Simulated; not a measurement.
# GaN (Fm-3m): from the cell to its phonons

Wanted: phonon frequencies of GaN (Fm-3m) and what follows from them.

Main program and level: unnamed code; DFT LDA, scalar-relativistic, plane waves, PAW.

## 1. The starting structure

Symmetry: Fm-3m, No. 225, cubic system. The conventional cell has a = 4.270 Å, b = 4.270 Å, c = 4.270 Å, α = 90.00°, β = 90.00°, γ = 90.00°. Nearest to Ga lie 6 N at 2.14 Å. Nearest to N lie 6 Ga at 2.14 Å. Farther neighbours and most contacts between anions are not listed.

Coordinates:

```cif
data_structure
_symmetry_space_group_name_H-M 'Fm-3m'
_symmetry_Int_Tables_number 225
_cell_length_a 4.2705
_cell_length_b 4.2705
_cell_length_c 4.2705
_cell_angle_alpha 90.000
_cell_angle_beta 90.000
_cell_angle_gamma 90.000
_cell_volume 77.88
loop_
_atom_site_label
_atom_site_type_symbol
_atom_site_symmetry_multiplicity
_atom_site_Wyckoff_symbol
_atom_site_fract_x
_atom_site_fract_y
_atom_site_fract_z
_atom_site_occupancy
Ga1 Ga 4 a 0.00000 0.00000 0.00000 1
N1 N 4 b 0.50000 0.00000 0.00000 1
```

## 2. Coarse relaxation

The start is far from rest, so a relaxation with loose tolerances brings it close first.

input.yaml reads:

```yaml
crystal:
  lattice:
    - [0.0, 2.135235, 2.135235]
    - [2.135235, 0.0, 2.135235]
    - [2.135235, 2.135235, 0.0]
  atoms:
    - { symbol: Ga, position: [0.0, 0.0, 0.0] }
    - { symbol: "N", position: [0.5, 0.5, 0.5] }
kpoints:
  mp_grid: { grid: [8, 8, 8] }
hamiltonian:
  xc: lda
scf:
  occupations: { method: gaussian, width: 0.1 }
output:
  forces: true
  stress: true
  eigenvalues: true
relax:
  adjacent_minimum: "off"
  f_tol: 0.05
  max_steps: 80
  cell: { stress_tol: 0.5 }
```

Started as:

```sh
$ dft run input.yaml --threads 4 --pin off --max-ram 7168MiB --backend cpu --events-out ev --progress --plain --runs-dir out
```

Numbers of over 12 decimals in the logs are rounded to 6 here.

The log of the run:

```text
The last accepted step is kept in <dir> (removed where the run ends without a failure and the disk answers)
Engine: dft, aarch64-unknown-linux-gnu
Pseudopotentials: kind: paw
Pseudopotential: Ga, paw, valence charge 13, recommended cutoff 420 eV (normal), Ga.paw
Pseudopotential: N, paw, valence charge 5, recommended cutoff 420 eV (normal), N.paw
Functional definition: SPW92
  exchange = slater_x
[...]
--- Relaxed structure (4 steps of the walk, 4 accepted, 1 SCFs on fresh bases) ---
  F+E_penalty+E_count = -4081.21146261 eV   max|allowed force component| = 5.193e-30 eV/Å   (the final SCF, on the basis selected at the relaxed cell)
  cell:  # Å, volume = 18.2927 Å³
    - [0, 2.091299, 2.091299]
    - [2.091299, 0, 2.091299]
    - [2.091299, 2.091299, 0]
  atoms:
    - { symbol: Ga, position: [0, 0, 0] }
    - { symbol: N, position: [0.5, 0.5, 0.5] }
[key lines of the parts left out:]
SCF converged after 6 iterations
Free energy (F): -4081.211463 eV
Fermi energy:    13.695072 eV
P = ⅓ Tr σ = -0.3281 GPa (-3.281 kbar)
```

Run time: 2.6 s. Hardware: 4 threads of Arm Neoverse N1, shared host; peak memory 0.28 GiB; 7.1 s of CPU time.

Step by step:

| step | energy less that of the first step (eV) | largest force component (eV/Å) | pressure (GPa) | volume (Å³) |
| --- | --- | --- | --- | --- |
| 1 | 0.0000 | 0.0000 | -13.63 | 19.47 |
| 2 | -0.0508 | 0.0000 | -5.01 | 18.68 |
| 3 | -0.0589 | 0.0000 | 0.66 | 18.25 |
| 4 | -0.0588 | 0.0000 | 0.01 | 18.29 |
| 5* | -0.0545 | 0.0000 | -0.33 | 18.29 |

Relaxation steps marked * repeat the geometry before them on a plane-wave basis chosen anew for their cell, so energy and pressure can jump there.

The run keeps the 48 symmetry operations that it works with, so distortions that break them were not tested.

```csv
"conventional cell, symmetrised",before,after,change
a (Å),4.270,4.183,-2.1 %
b (Å),4.270,4.183,-2.1 %
c (Å),4.270,4.183,-2.1 %
volume (Å³/atom),9.74,9.15,-6.0 %
```

The relaxed structure:

```
Ga N
1.0
     0.00000    2.09130    2.09130
     2.09130    0.00000    2.09130
     2.09130    2.09130    0.00000
Ga N
1 1
Direct
  0.00000 0.00000 0.00000
  0.50000 0.50000 0.50000
```

Numbers from this step:

```yaml
pressure: -0.3281 GPa
volume_per_atom: 9.146 Å³
gap_on_the_k_mesh: 0.6109 eV
direct_gap_on_mesh: 3.206 eV
```

In this step the volume went from 9.74 to 9.15 Å³/atom.

## 3. Relaxation, k-mesh 12×12×12

The cell and atoms are relaxed, since residual forces and stress would shift the frequencies.

input.yaml reads:

```yaml
crystal:
  lattice:
    - [0.0, 2.0912994728, 2.0912994728]
    - [2.0912994728, 0.0, 2.0912994728]
    - [2.0912994728, 2.0912994728, 0.0]
  atoms:
    - { symbol: Ga, position: [0.0, 0.0, 0.0] }
    - { symbol: "N", position: [0.5, 0.5, 0.5] }
kpoints:
  mp_grid: { grid: [12, 12, 12] }
hamiltonian:
  xc: lda
scf:
  occupations: { method: gaussian, width: 0.02 }
output:
  forces: true
  stress: true
  eigenvalues: true
relax:
  adjacent_minimum: "off"
  f_tol: 0.005
  max_steps: 80
  cell: { stress_tol: 0.05 }
```

The log of the run:

```text
[...]
Crystal: 2 atoms, lattice volume = 18.293 Å³
Basis set: ecut = 420 eV, 339 PW (Γ)
Bands: 13, of which v1, the nominal top of the filled ones, is band 9 counted from 1 (8 counted from 0)
Symmetry: 48 space group operations
[...]
k-points: 72 of 1728
[...]
k-point 71: bands = [... 5 lower, 2.3498, 7.8361, 7.8361, 8.6044, 18.6297, 23.4420, 23.8327, 23.8327]
--- Relaxed structure (3 steps of the walk, 3 accepted, 1 SCFs on fresh bases) ---
[...]
cell:  # Å, volume = 18.2718 Å³
    - [0, 2.090502, 2.090502]
    - [2.090502, 0, 2.090502]
    - [2.090502, 2.090502, 0]
  atoms:
    - { symbol: Ga, position: [0, 0, 0] }
    - { symbol: N, position: [0.5, 0.5, 0.5] }
[key lines of the parts left out:]
SCF converged after 7 iterations
Free energy (F): -4081.213117 eV
Fermi energy:    13.713980 eV
P = ⅓ Tr σ = -0.0086 GPa (-0.086 kbar)
```

The job ended after 3.2 s (4 threads; peak memory 0.3 GiB).

Little changed from the start: no atom moved by 0.005 Å and no cell edge by 0.1 %.

This step gave:

| Item | Value |
| --- | --- |
| pressure | -0.008615 GPa |
| gap on the k-mesh | 0.5987 eV |
| volume per atom | 9.136 Å³ |
| direct gap on mesh | 3.222 eV |

In this step the volume went from 9.15 to 9.14 Å³/atom.

## 4. Relaxation, k-mesh 14×14×14

The relaxation is repeated from its end, on the mesh and smearing that suit the cell and gap now reached.

input.yaml, the sections that differ from step 3:

```yaml
crystal:
  lattice:
    - [0.0, 2.0905020241, 2.0905020241]
    - [2.0905020241, 0.0, 2.0905020241]
    - [2.0905020241, 2.0905020241, 0.0]
  atoms:
    - { symbol: Ga, position: [0.0, 0.0, 0.0] }
    - { symbol: "N", position: [0.5, 0.5, 0.5] }
kpoints:
  mp_grid: { grid: [14, 14, 14] }
# hamiltonian, scf, output, relax: as in step 3
```

The log of the run:

```text
[...]
Crystal: 2 atoms, lattice volume = 18.272 Å³
Basis set: ecut = 420 eV, 339 PW (Γ)
Bands: 13, of which v1, the nominal top of the filled ones, is band 9 counted from 1 (8 counted from 0)
Symmetry: 48 space group operations
[...]
k-points: 104 of 2744
[...]
k-point 103: bands = [... 5 lower, 2.3616, 7.3982, 8.2967, 8.6567, 18.3058, 23.3630, 23.7800, 24.2575]
--- Relaxed structure (1 steps of the walk, 1 accepted, 1 SCFs on fresh bases) ---
[...]
cell:  # Å, volume = 18.2718 Å³
    - [0.0, 2.0905020241, 2.0905020241]
    - [2.0905020241, 0.0, 2.0905020241]
    - [2.0905020241, 2.0905020241, 0.0]
  atoms:
    - { symbol: Ga, position: [0.0, 0.0, 0.0] }
    - { symbol: N, position: [0.500000, 0.500000, 0.500000] }
[key lines of the parts left out:]
SCF converged after 8 iterations
Free energy (F): -4081.213058 eV
Fermi energy:    13.713006 eV
P = ⅓ Tr σ = -0.0047 GPa (-0.047 kbar)
```

It took 2.4 s on 4 threads; peak memory 0.31 GiB.

Little changed from the start: no atom moved by 0.005 Å and no cell edge by 0.1 %.

Numbers from this step:

* pressure: -0.004680 GPa
* gap on the k-mesh: 0.6011 eV

In this step the volume went from 9.14 to 9.14 Å³/atom.

## 5. Relaxing to small forces for the phonons

Phonons need a cell at rest on their own settings, so the relaxation is repeated with tight tolerances on forces and stress, using the mesh and the filling of the phonon run that follows.

input.yaml, the sections that differ from step 4:

```yaml
kpoints:
  mp_grid: { grid: [16, 16, 16] }
scf:
  occupations: { method: fixed }
relax:
  adjacent_minimum: "off"
  f_tol: 0.001
  max_steps: 60
  cell: { stress_tol: 0.01 }
# crystal, hamiltonian, output: as in step 4
```

The log of the run:

```text
[...]
Crystal: 2 atoms, lattice volume = 18.272 Å³
Basis set: ecut = 420 eV, 339 PW (Γ)
Bands: 13, of which v1, the nominal top of the filled ones, is band 9 counted from 1 (8 counted from 0)
Symmetry: 48 space group operations
[...]
k-points: 145 of 4096
[...]
k-point 144: bands = [... 5 lower, 2.3497, 7.8361, 7.8361, 8.6044, 18.6296, 23.4420, 23.8326, 23.8326]
--- Relaxed structure (1 steps of the walk, 1 accepted, 1 SCFs on fresh bases) ---
[...]
cell:  # Å, volume = 18.2718 Å³
    - [0.0, 2.0905020241, 2.0905020241]
    - [2.0905020241, 0.0, 2.0905020241]
    - [2.0905020241, 2.0905020241, 0.0]
  atoms:
    - { symbol: Ga, position: [0.0, 0.0, 0.0] }
    - { symbol: N, position: [0.500000, 0.500000, 0.500000] }
[key lines of the parts left out:]
SCF converged after 5 iterations
Free energy (F): -4081.213045 eV
Fermi energy:    13.413501 eV
P = ⅓ Tr σ = -0.0043 GPa (-0.043 kbar)
```

Run time: 2.8 s. Hardware: 4 threads; peak memory 0.32 GiB; 9.3 s of CPU time.

Little changed from the start: no atom moved by 0.005 Å and no cell edge by 0.1 %.

Numbers from this step:

| Item | Value |
| --- | --- |
| pressure | -0.004280 GPa |
| gap on the k-mesh | 0.5994 eV |

The forces vanish by symmetry and the pressure is -0.004 GPa, within the tolerances set. The cell now holds 9.14 Å³/atom.

## 6. Linear response at the zone centre

The zone centre comes first: it holds the modes that light can see, as far as symmetry allows. The response to a homogeneous field gives the Born charges and the dielectric tensor.

input.yaml, the sections that differ from step 5:

```yaml
output:
  eigenvalues: true
phonons:
  method: dfpt
  dielectric: true
  rigid_motions: translations
# crystal, kpoints, hamiltonian, scf: as in step 5
# relax: removed
```

The log of the run:

```text
[...]
Crystal: 2 atoms, lattice volume = 18.272 Å³
Basis set: ecut = 420 eV, 339 PW (Γ), exchange–correlation on 40×40×40 points (8 copies of the dense FFT grid, shifted against one another)
Bands: 13, of which v1, the nominal top of the filled ones, is band 9 counted from 1 (8 counted from 0)
Symmetry: 48 space group operations
k-points: 349 of 4096 (irreducible under 8 space group operations, time reversal used)
[...]
SCF iter   1: F=—  HF=-4081.224254 eV  |F-HF|=—  |Δ(HF+E_count)|=         —  Δρ=1.43e-2  dr2=3.46e-2  ethr=1.77e-3  ⟨swp⟩=4.3  Hψ=21465  notcnv=0  defer=426
[...]
SCF iter   7: F=-4081.213046 eV  HF=-4081.213046 eV  |F-HF|=3.64e-12  |Δ(HF+E_count)|=  3.31e-10  Δρ=5.62e-7  dr2=2.17e-11  ethr=1.00e-12  ⟨swp⟩=4.9  Hψ=26636  notcnv=0
SCF 1 converged in 7 iterations: F = -4081.213046 eV  dr2 = 2.17e-11
[...]
NSCF: frozen V_eff on 271 k-points
DFPT response loops at Γ: preconditioner auto → none (the input reference at scf.mixing.eps_inf says where Resta's filter doesn't serve); β = 0.50; Broyden in place of MSR1
SCF converged after 7 iterations
Free energy (F): -4081.213046 eV
[...]
Internal energy: -4081.213046 eV  (E = F + TS)
E sigma→0 (E₀):  -4081.213046 eV
Fermi energy:    13.413499 eV
[...]
--- Band table (eV; the first three rows and the last of 349) ---
  k-point 0: bands = [... 5 lower, -0.6340, 12.8470, 12.8470, 12.8470, 16.0695, 28.1540, 28.1540, 28.1540]
  k-point 1: bands = [... 5 lower, -0.6406, 12.3374, 12.8573, 12.8573, 16.4872, 26.7383, 27.8814, 27.8814]
  k-point 2: bands = [... 5 lower, -0.6512, 11.2291, 12.8883, 12.8883, 17.3026, 25.1331, 26.9882, 26.9882]
  k-point 348: bands = [... 5 lower, 2.3497, 7.8361, 7.8361, 8.6044, 18.6296, 23.4420, 23.8326, 23.8326]
--- Phonons (Γ-DFPT): 2 representative perturbations + reference, on 349 of 4096 k-points (Σ response iterations 6) ---
  k mesh reduced under 8 symmetry operations, with k and −k counted as one. Each operation leaves every solved perturbation unchanged. A smaller set is not considered because the run solves the response to a homogeneous field
  ASR residual: 7.929e-5 → 0.000e0 eV/Å²; symmetrization residual: 2.346e-6 eV/Å²
  ASR residual per site (eV/Å²): 7.93e-5 4.41e-5
  Γ frequencies (cm⁻¹): 0.00 0.00 0.00 256.13 256.13 256.13
  ε∞ (high-frequency dielectric tensor):
        7.933023    -0.000000     0.000000
        0.000000     7.933023    -0.000000
       -0.000000     0.000000     7.933023
  ε⁰ (static dielectric tensor: ions relaxed, cell fixed):
       52.263809    -0.000000    -0.000000
        0.000000    52.263809    -0.000000
       -0.000000    -0.000000    52.263809
  ε⁰ − ε∞ (ionic part):
       44.330786     0.000000    -0.000000
        0.000000    44.330786    -0.000000
       -0.000000    -0.000000    44.330786
  softest optical mode at Γ: 256.13 cm⁻¹; the repairs (sum rule, projections) moved no ω² at Γ by more than (1.06 cm⁻¹)²
  Born effective charges Z* (e; rows j = field, columns β = displacement):
    site 0:
         3.54900   -0.00000    0.00000
         0.00000    3.54900    0.00000
        -0.00000    0.00000    3.54900
    site 1:
        -3.54900    0.00000   -0.00000
        -0.00000   -3.54900   -0.00000
         0.00000   -0.00000   -3.54900
  Z* charge neutrality: 2.673e-5 e pre-enforcement
  k-mesh period / interband length: 47.3 Å / 2.34 Å = 20.26 at k = (0.0000, -0.5000, -0.5000), direct gap 3.798 eV — 14 or more, which is no proof of convergence
  optical modes at Γ without the LO–TO term, one row a degenerate level:
      ω (cm⁻¹)  modes    IR ((D/Å)²/amu)
        256.13      3            74.7402
  optical modes at Γ + LO–TO along q̂ = [1.0000, 0.0000, 0.0000]:
      ω (cm⁻¹)  modes    IR ((D/Å)²/amu)
        256.13      2            49.8268
        657.41      1            24.9134
  optical modes at Γ + LO–TO along q̂ = [0.0000, 1.0000, 0.0000]:
      ω (cm⁻¹)  modes    IR ((D/Å)²/amu)
        256.13      2            49.8268
        657.41      1            24.9134
  optical modes at Γ + LO–TO along q̂ = [0.0000, 0.0000, 1.0000]:
      ω (cm⁻¹)  modes    IR ((D/Å)²/amu)
        256.13      2            49.8268
        657.41      1            24.9134
```

Wall time 33 s (4 threads); peak memory 0.59 GiB.

Numbers from this step:

```yaml
sum_rule_residual_before_enforcement: 7.93e-5 eV/Å²
miss_of_the_charge_sum_rule: 2.67e-5 e
point_group: m-3m
highest_optical_mode_at_the_zone_centre_no_lo_to_term: 256.1 cm⁻¹
lowest_optical_zone_centre_mode: 256.1 cm⁻¹
mean_high_frequency_dielectric_constant: 7.933
largest_born_charge_third_of_the_trace: 3.549 e
mean_static_dielectric_constant: 52.26
top_of_the_zone_centre_spectrum_with_the_field: 657.4 cm⁻¹
```

Without the LO-TO term. Patterns of degenerate modes are one choice out of their space. The modes at Γ (shares of kinetic energy by element, %):

```csv
mode,frequency (cm⁻¹),symmetry,Ga %,N %
1,0.0,acoustic,83,17
2,0.0,acoustic,83,17
3,0.0,acoustic,83,17
4,256.1,T1u,17,83
5,256.1,T1u,17,83
6,256.1,T1u,17,83
```

Displacements in mode 6 (256.1 cm⁻¹), the largest set to 1:
```
Ga1  0.00 -0.07 -0.20
N2   0.00  0.35  1.00
```

Optical modes at the zone centre, without and with the macroscopic field of the longitudinal modes; each column is sorted by frequency, so a row need not hold one and the same mode. Modes with and without the field, by row:

```csv
rank among optical modes,no field (cm⁻¹),"q along (1, 0, 0) (cm⁻¹)"
1,256.1,256.1
2,256.1,256.1
3,256.1,657.4
```

Born charge (rows field, columns displacement) (e), principal values of the symmetric part by kind of site:

```
atom  atoms with these values    low  middle   high   mean
 Ga1                        1   3.55    3.55   3.55   3.55
  N2                        1  -3.55   -3.55  -3.55  -3.55
```

In full for N2:

```
-3.55  0.00  0.00
 0.00 -3.55  0.00
 0.00  0.00 -3.55
```

High-frequency dielectric tensor:

```
7.93 0.00 0.00
0.00 7.93 0.00
0.00 0.00 7.93
```

Static dielectric tensor (ions relaxed, fixed cell):

```
52.26  0.00  0.00
 0.00 52.26  0.00
 0.00  0.00 52.26
```

Transverse modes. Lines of the infrared spectrum (strongest = 100):

```csv
position (cm⁻¹),label,relative intensity
256,T1u,100
```

Before it was imposed, the acoustic sum rule was missed by 7.9e-5 eV/Å² and the charge sum rule by 2.7e-5 e. Small misses are needed for a sound result but don't prove that mesh and cutoff are converged. The lowest optical mode is real, 256 cm⁻¹.

(Continued in part 2 of 2.)

[Logs are printed without paths, hosts, clocks, repeated set-up lines and the standing remarks that a program may print on its own settings, such as how far it seeks lower states.]

[Hosts, paths, dates, database ids (printed as entryN), source tags and the programs' standing remarks are cut or masked in the printed files.]
